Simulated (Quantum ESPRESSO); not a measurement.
# Carriers in SnO2, part 2 of 7

Aim: where do the bands of SnO2 have their extrema, how heavy are electrons and holes, and what Seebeck coefficient follows?

Quantum ESPRESSO 7.5; DFT PBEsol, scalar-relativistic, plane waves, GBRV ultrasoft pseudopotentials.

So far, gap on the ground-state mesh (eV): step 2 (a first look on a coarse mesh) 1.78.

**3. Relaxing the structure**

Band edges move by tens of meV for each per cent of volume, so cell and ions are relaxed before anything is read from the bands.

File relax.in:

```
&CONTROL
  calculation   = 'vc-relax'
  prefix        = 'x'
  outdir        = './tmp'
  pseudo_dir    = './pseudo'
  tprnfor       = .true.
  tstress       = .true.
  forc_conv_thr = 2.0d-05
  etot_conv_thr = 1.0d-07
  nstep         = 40
/
&SYSTEM
  ibrav       = 0
  nat         = 12
  ntyp        = 2
  ecutwfc     = 45.0
  ecutrho     = 270.0
  occupations = 'fixed'
  nbnd        = 54
/
&ELECTRONS
  conv_thr         = 1.0d-11
  mixing_beta      = 0.7
  electron_maxstep = 100
/
&IONS
/
&CELL
  press_conv_thr = 0.1
/
ATOMIC_SPECIES
 Sn    118.7100  Sn.upf
 O      15.9990  O.upf
CELL_PARAMETERS angstrom
     0.000000000    4.523470000    4.523470000
     4.523470000    0.000000000    4.523470000
     4.523470000    4.523470000    0.000000000
ATOMIC_POSITIONS crystal
 Sn     0.125000000   0.125000000   0.625000000
 Sn     0.625000000   0.125000000   0.125000000
 Sn     0.125000000   0.625000000   0.125000000
 Sn     0.125000000   0.125000000   0.125000000
 O      0.890756000   0.890756000   0.890756000
 O      0.890756000   0.327732000   0.890756000
 O      0.890756000   0.890756000   0.327732000
 O      0.327732000   0.890756000   0.890756000
 O      0.922268000   0.359244000   0.359244000
 O      0.359244000   0.359244000   0.922268000
 O      0.359244000   0.922268000   0.359244000
 O      0.359244000   0.359244000   0.359244000
K_POINTS automatic
 6 6 6 0 0 0
```

Run with:

```sh
> OMP_NUM_THREADS=1 mpirun -n 4 pw.x -nk 4 -in relax.in > relax.out
```

Log:

```text
[banner, memory and clock lines left out]
Program PWSCF v.7.5

     Message from routine setup:
     using ibrav=0 with symmetry is DISCOURAGED, use correct ibrav instead

     G-vector sticks info

     bravais-lattice index     =            0
     lattice parameter (alat)  =      12.0889  a.u.
     unit-cell volume          =    1249.2281 (a.u.)^3
     number of atoms/cell      =           12
     number of atomic types    =            2
     number of electrons       =       104.00
     number of Kohn-Sham states=           54
     kinetic-energy cutoff     =      45.0000  Ry
     charge density cutoff     =     270.0000  Ry
     scf convergence threshold =      1.0E-11
     mixing beta               =       0.7000
     number of iterations used =            8  plain     mixing
     energy convergence thresh.=      1.0E-07
     force convergence thresh. =      2.0E-05
     press convergence thresh. =      1.0E-01
     Exchange-correlation= SLA  PW   PSX  PSC
                           (   1   4  10   8   0   0   0)
     nstep                     =           40

     celldm(1)=  12.088866  celldm(2)=   0.000000  celldm(3)=   0.000000
     celldm(4)=   0.000000  celldm(5)=   0.000000  celldm(6)=   0.000000

     crystal axes: (cart. coord. in units of alat)
               a(1) = (   0.000000   0.707107   0.707107 )
               a(2) = (   0.707107   0.000000   0.707107 )
               a(3) = (   0.707107   0.707107   0.000000 )

     reciprocal axes: (cart. coord. in units 2 pi/alat)
               b(1) = ( -0.707107  0.707107  0.707107 )
               b(2) = (  0.707107 -0.707107  0.707107 )
               b(3) = (  0.707107  0.707107 -0.707107 )

     PseudoPot. # 1 for Sn read from file:
     ./pseudo/Sn.upf
     Pseudo is Ultrasoft + core correction, Zval = 14.0
     Using radial grid of  891 points,  6 beta functions with:
                l(1) =   0
                l(2) =   0
                l(3) =   1
                l(4) =   1
                l(5) =   2
                l(6) =   2
     Q(r) pseudized with  8 coefficients,  rinner =    1.350   1.350   1.350
                                                       1.350   1.350

     PseudoPot. # 2 for O  read from file:
     ./pseudo/O.upf
     Pseudo is Ultrasoft + core correction, Zval =  6.0
     Using radial grid of  737 points,  5 beta functions with:
                l(1) =   0
                l(2) =   0
                l(3) =   1
                l(4) =   1
                l(5) =   2
     Q(r) pseudized with  8 coefficients,  rinner =    0.900   0.900   0.900
                                                       0.900   0.900

     atomic species   valence    mass     pseudopotential
     Sn               14.00   118.71000     Sn( 1.00)
     O                 6.00    15.99900     O ( 1.00)

     48 Sym. Ops., with inversion, found (24 have fractional translation)

   Cartesian axes

     site n.     atom                  positions (alat units)
         1        Sn     tau(   1) = (   0.5303301   0.5303301   0.1767767  )
         2        Sn     tau(   2) = (   0.1767767   0.5303301   0.5303301  )
         3        Sn     tau(   3) = (   0.5303301   0.1767767   0.5303301  )
         4        Sn     tau(   4) = (   0.1767767   0.1767767   0.1767767  )
         5        O      tau(   5) = (   1.2597192   1.2597192   1.2597192  )
         6        O      tau(   6) = (   0.8616011   1.2597192   0.8616011  )
         7        O      tau(   7) = (   0.8616011   0.8616011   1.2597192  )
         8        O      tau(   8) = (   1.2597192   0.8616011   0.8616011  )
         9        O      tau(   9) = (   0.5080477   0.9061658   0.9061658  )
        10        O      tau(  10) = (   0.9061658   0.9061658   0.5080477  )
        11        O      tau(  11) = (   0.9061658   0.5080477   0.9061658  )
        12        O      tau(  12) = (   0.5080477   0.5080477   0.5080477  )

     number of k points=    16
                       cart. coord. in units 2pi/alat
        k(    1) = (   0.0000000   0.0000000   0.0000000), wk =   0.0092593
        k(    2) = (   0.1178511   0.1178511  -0.1178511), wk =   0.0740741
        k(    3) = (   0.2357023   0.2357023  -0.2357023), wk =   0.0740741
        k(    4) = (  -0.3535534  -0.3535534   0.3535534), wk =   0.0370370
        k(    5) = (   0.2357023   0.0000000  -0.0000000), wk =   0.0555556
        k(    6) = (   0.3535534   0.1178511  -0.1178511), wk =   0.2222222
        k(    7) = (  -0.2357023  -0.4714045   0.4714045), wk =   0.2222222
        k(    8) = (  -0.1178511  -0.3535534   0.3535534), wk =   0.2222222
        k(    9) = (   0.0000000  -0.2357023   0.2357023), wk =   0.1111111
        k(   10) = (   0.4714045   0.0000000  -0.0000000), wk =   0.0555556
        k(   11) = (  -0.1178511  -0.5892557   0.5892557), wk =   0.2222222
        k(   12) = (  -0.0000000  -0.4714045   0.4714045), wk =   0.1111111
        k(   13) = (  -0.7071068   0.0000000   0.0000000), wk =   0.0277778
        k(   14) = (  -0.2357023  -0.4714045   0.7071068), wk =   0.2222222
        k(   15) = (  -0.1178511  -0.3535534   0.5892557), wk =   0.2222222
        k(   16) = (  -0.7071068   0.2357023   0.0000000), wk =   0.1111111

     Dense  grid:    93585 G-vectors     FFT dimensions: (  64,  64,  64)

     Smooth grid:    51109 G-vectors     FFT dimensions: (  60,  60,  60)

     Check: negative core charge=   -0.000003

     Initial potential from superposition of free atoms

     starting charge      99.9998, renormalised to     104.0000
     Starting wfcs are   68 randomized atomic wfcs

     per-process dynamical memory:    98.3 Mb

     Self-consistent Calculation

     iteration #  1     ecut=    45.00 Ry     beta= 0.70
     Davidson diagonalization with overlap
     ethr =  1.00E-02,  avg # of iterations =  2.0

     total energy              =    -892.07055022 Ry
     estimated scf accuracy    <       3.23174084 Ry

     iteration #  2     ecut=    45.00 Ry     beta= 0.70
     Davidson diagonalization with overlap
     ethr =  3.11E-03,  avg # of iterations =  4.0

     total energy              =    -892.96852342 Ry
     estimated scf accuracy    <       3.29224557 Ry

     iteration #  3     ecut=    45.00 Ry     beta= 0.70
     Davidson diagonalization with overlap
     ethr =  3.11E-03,  avg # of iterations =  3.0

     total energy              =    -893.59773003 Ry
     estimated scf accuracy    <       0.02226880 Ry

     iteration #  4     ecut=    45.00 Ry     beta= 0.70
     Davidson diagonalization with overlap
     ethr =  2.14E-05,  avg # of iterations =  6.7

     total energy              =    -893.61483236 Ry
[...]
3        Sn     tau(   3) = (   0.5215262   0.1738421   0.5215262  )
         4        Sn     tau(   4) = (   0.1738421   0.1738421   0.1738421  )
         5        O      tau(   5) = (   1.2375911   1.2375911   1.2375911  )
         6        O      tau(   6) = (   0.8485137   1.2375911   0.8485137  )
         7        O      tau(   7) = (   0.8485137   0.8485137   1.2375911  )
         8        O      tau(   8) = (   1.2375911   0.8485137   0.8485137  )
         9        O      tau(   9) = (   0.5008296   0.8899070   0.8899070  )
        10        O      tau(  10) = (   0.8899070   0.8899070   0.5008296  )
        11        O      tau(  11) = (   0.8899070   0.5008296   0.8899070  )
        12        O      tau(  12) = (   0.5008296   0.5008296   0.5008296  )

     number of k points=    16
                       cart. coord. in units 2pi/alat
[...]
k(    9) = (   0.0000000  -0.2396811   0.2396811), wk =   0.1111111
        k(   10) = (   0.4793623   0.0000000  -0.0000000), wk =   0.0555556
        k(   11) = (  -0.1198406  -0.5992029   0.5992029), wk =   0.2222222
        k(   12) = (  -0.0000000  -0.4793623   0.4793623), wk =   0.1111111
        k(   13) = (  -0.7190434   0.0000000  -0.0000000), wk =   0.0277778
        k(   14) = (  -0.2396811  -0.4793623   0.7190434), wk =   0.2222222
        k(   15) = (  -0.1198406  -0.3595217   0.5992029), wk =   0.2222222
        k(   16) = (  -0.7190434   0.2396811   0.0000000), wk =   0.1111111

     Dense  grid:    89115 G-vectors     FFT dimensions: (  64,  64,  64)

     Smooth grid:    48455 G-vectors     FFT dimensions: (  60,  60,  60)

     Check: negative core charge=   -0.000003

     Initial potential from superposition of free atoms

     starting charge      99.9998, renormalised to     104.0000
     Starting wfcs are   68 randomized atomic wfcs

     per-process dynamical memory:   104.8 Mb

     Self-consistent Calculation

[...]
total energy              =    -893.62557564 Ry
[...]
iteration #  8     ecut=    45.00 Ry     beta= 0.70
     Davidson diagonalization with overlap
     ethr =  1.12E-08,  avg # of iterations =  2.5

     total energy              =    -893.62557850 Ry
     estimated scf accuracy    <          7.0E-09 Ry

     iteration #  9     ecut=    45.00 Ry     beta= 0.70
     Davidson diagonalization with overlap
     ethr =  6.71E-12,  avg # of iterations = 11.6

     total energy              =    -893.62557871 Ry
     estimated scf accuracy    <       0.00000009 Ry

     iteration # 10     ecut=    45.00 Ry     beta= 0.70
     Davidson diagonalization with overlap
     ethr =  6.71E-12,  avg # of iterations =  5.0

     total energy              =    -893.62557873 Ry
     estimated scf accuracy    <          3.0E-10 Ry

     iteration # 11     ecut=    45.00 Ry     beta= 0.70
     Davidson diagonalization with overlap
     ethr =  2.90E-13,  avg # of iterations =  3.0

     total energy              =    -893.62557873 Ry
     estimated scf accuracy    <          1.5E-11 Ry

     iteration # 12     ecut=    45.00 Ry     beta= 0.70
     Davidson diagonalization with overlap
     ethr =  1.00E-13,  avg # of iterations =  1.9

     total energy              =    -893.62557873 Ry
     estimated scf accuracy    <          3.7E-13 Ry

     iteration # 13     ecut=    45.00 Ry     beta= 0.70
     Davidson diagonalization with overlap
     ethr =  1.00E-13,  avg # of iterations =  1.0

     total energy              =    -893.62557873 Ry
     estimated scf accuracy    <          7.9E-13 Ry

     iteration # 14     ecut=    45.00 Ry     beta= 0.70
     Davidson diagonalization with overlap
     ethr =  1.00E-13,  avg # of iterations =  1.0

     total energy              =    -893.62557873 Ry
     estimated scf accuracy    <          1.7E-13 Ry

     iteration # 15     ecut=    45.00 Ry     beta= 0.70
     Davidson diagonalization with overlap
     ethr =  1.00E-13,  avg # of iterations =  1.0

     End of self-consistent calculation

          k = 0.0000 0.0000 0.0000 (  5985 PWs)   bands (ev):

[...]
k = 0.1198 0.1198-0.1198 (  6072 PWs)   bands (ev):

[...]
k = 0.2397 0.2397-0.2397 (  6051 PWs)   bands (ev):

[...]
k =-0.3595-0.3595 0.3595 (  6062 PWs)   bands (ev):

[...]
k = 0.2397 0.0000-0.0000 (  6054 PWs)   bands (ev):

[...]
k = 0.3595 0.1198-0.1198 (  6057 PWs)   bands (ev):

[...]
k =-0.2397-0.4794 0.4794 (  6058 PWs)   bands (ev):

[...]
k =-0.1198-0.3595 0.3595 (  6053 PWs)   bands (ev):

[...]
k = 0.0000-0.2397 0.2397 (  6061 PWs)   bands (ev):

[...]
k = 0.4794 0.0000-0.0000 (  6106 PWs)   bands (ev):

[...]
k =-0.1198-0.5992 0.5992 (  6059 PWs)   bands (ev):

[...]
k =-0.0000-0.4794 0.4794 (  6021 PWs)   bands (ev):

[...]
5.2663   5.3451   5.4514   5.5359   9.9969  10.8210

          k =-0.7190 0.0000-0.0000 (  6074 PWs)   bands (ev):

[...]
5.1005   5.1005   5.6308   5.6308  10.4005  10.4005

          k =-0.2397-0.4794 0.7190 (  6062 PWs)   bands (ev):

[...]
5.2497   5.3304   5.5377   5.5514   9.5733  11.0167

          k =-0.1198-0.3595 0.5992 (  6046 PWs)   bands (ev):

[...]
1.7061   1.8922   2.0909   2.1868   2.4623   2.7053   2.8771   3.0130
     3.8258   4.1143   4.2085   4.5731   4.6881   4.9189   5.0028   5.0510
     5.2876   5.3619   5.4662   5.5095   9.9982  10.8172

          k =-0.7190 0.2397 0.0000 (  6042 PWs)   bands (ev):

   -14.7370 -14.7370 -14.5516 -14.5516 -14.2936 -14.2936 -14.0717 -14.0717
   -13.9689 -13.9689 -13.9567 -13.9567 -13.9018 -13.9018 -13.8705 -13.8705
   -13.8132 -13.8132 -13.7597 -13.7597 -11.9529 -11.9529 -10.5158 -10.5158
    -9.9139  -9.9139  -9.4030  -9.4030  -0.5538  -0.5538   0.5754   0.5754
     1.9990   1.9990   2.1470   2.1470   2.4141   2.4141   2.9173   2.9173
     3.9599   3.9599   4.3401   4.3401   4.8270   4.8270   4.9677   4.9677
     5.2453   5.2453   5.5486   5.5486  10.4386  10.4386

     highest occupied, lowest unoccupied level (ev):     5.6595    7.7388

!    total energy              =    -893.62557873 Ry
     estimated scf accuracy    <          2.4E-14 Ry

     The total energy is the sum of the following terms:
     one-electron contribution =    -487.96584246 Ry
     hartree contribution      =     312.60478248 Ry
     xc contribution           =    -228.63985000 Ry
     ewald contribution        =    -489.62466875 Ry

     convergence has been achieved in  15 iterations

     Forces acting on atoms (cartesian axes, Ry/au):

[...]
atom    5 type  2   force =    -0.00005323   -0.00005323   -0.00005323
     atom    6 type  2   force =     0.00005323   -0.00005323    0.00005323
     atom    7 type  2   force =     0.00005323    0.00005323   -0.00005323
     atom    8 type  2   force =    -0.00005323    0.00005323    0.00005323
     atom    9 type  2   force =     0.00005323   -0.00005323   -0.00005323
     atom   10 type  2   force =    -0.00005323   -0.00005323    0.00005323
     atom   11 type  2   force =    -0.00005323    0.00005323   -0.00005323
     atom   12 type  2   force =     0.00005323    0.00005323    0.00005323

     Total force =     0.000261     Total SCF correction =     0.000000

     Computing stress (Cartesian axis) and pressure

          total   stress  (Ry/bohr**3)                   (kbar)     P=        3.02
   0.00002050  -0.00000000  -0.00000000            3.02       -0.00       -0.00
  -0.00000000   0.00002050  -0.00000000           -0.00        3.02       -0.00
  -0.00000000  -0.00000000   0.00002050           -0.00       -0.00        3.02

     XML data file, charge density, pseudopotentials, collected wavefunctions
```

It took 6.8 min on 4 MPI ranks of Arm Neoverse V2, shared host; peak memory 0.23 GiB; 27 min of CPU time.

Relaxation path:

| step | energy less that of the first step (eV) | largest force (eV/Å) | volume (Å³) |
| --- | --- | --- | --- |
| 1 | 0.0000 | 0.3326 | 185.12 |
| 2 | -0.1204 | 0.0894 | 179.96 |
| 3 | -0.1314 | 0.1721 | 178.17 |
| 4 | -0.1380 | 0.1529 | 177.11 |
| 5 | -0.1445 | 0.0506 | 175.93 |
| 6 | -0.1451 | 0.0078 | 175.96 |
| 7 | -0.1452 | 0.0000 | 176.04 |
| 8 | -0.1452 | 0.0000 | 176.05 |
| 9 | -0.0687 | 0.0024 | 176.05 |

| conventional cell, symmetrised | before | after | change |
| --- | --- | --- | --- |
| a (Å) | 9.047 | 8.897 | -1.7 % |
| b (Å) | 9.047 | 8.897 | -1.7 % |
| c (Å) | 9.047 | 8.897 | -1.7 % |
| volume (Å³/atom) | 15.43 | 14.67 | -4.9 % |

The atoms that moved most (Å, as changes of fractional coordinates times the final cell):

| atom | dx | dy | dz | length |
| --- | --- | --- | --- | --- |
| O7 | 0.008 | 0.008 | -0.008 | 0.013 |
| O8 | -0.008 | 0.008 | 0.008 | 0.013 |
| O6 | 0.008 | -0.008 | 0.008 | 0.013 |
| O9 | 0.008 | -0.008 | -0.008 | 0.013 |
| O10 | -0.008 | -0.008 | 0.008 | 0.013 |
| O11 | -0.008 | 0.008 | -0.008 | 0.013 |
| O5 | -0.008 | -0.008 | -0.008 | 0.013 |
| O12 | 0.008 | 0.008 | 0.008 | 0.013 |

This step gave:

| Quantity | Value |
| --- | --- |
| free energy | -12158.3954 eV |
| energy per atom | -1013.1996 eV |
| volume per atom | 14.67 Å³ |
| pressure | 0.302 GPa |
| gap on the ground-state mesh | 2.079 eV |

The relaxation ends with a largest force of 0.0024 eV/Å.

(Continued in part 3 of 7.)

[Launcher and loader lines and one remark on files are left out of these logs.]

[Logs are printed without paths, hosts, clocks, repeated set-up lines and the standing remarks that a program may print on its own settings, such as how far it seeks lower states.]

[Hosts, paths, dates, database ids (printed as entryN), source tags and the programs' standing remarks are cut or masked in the printed files.]
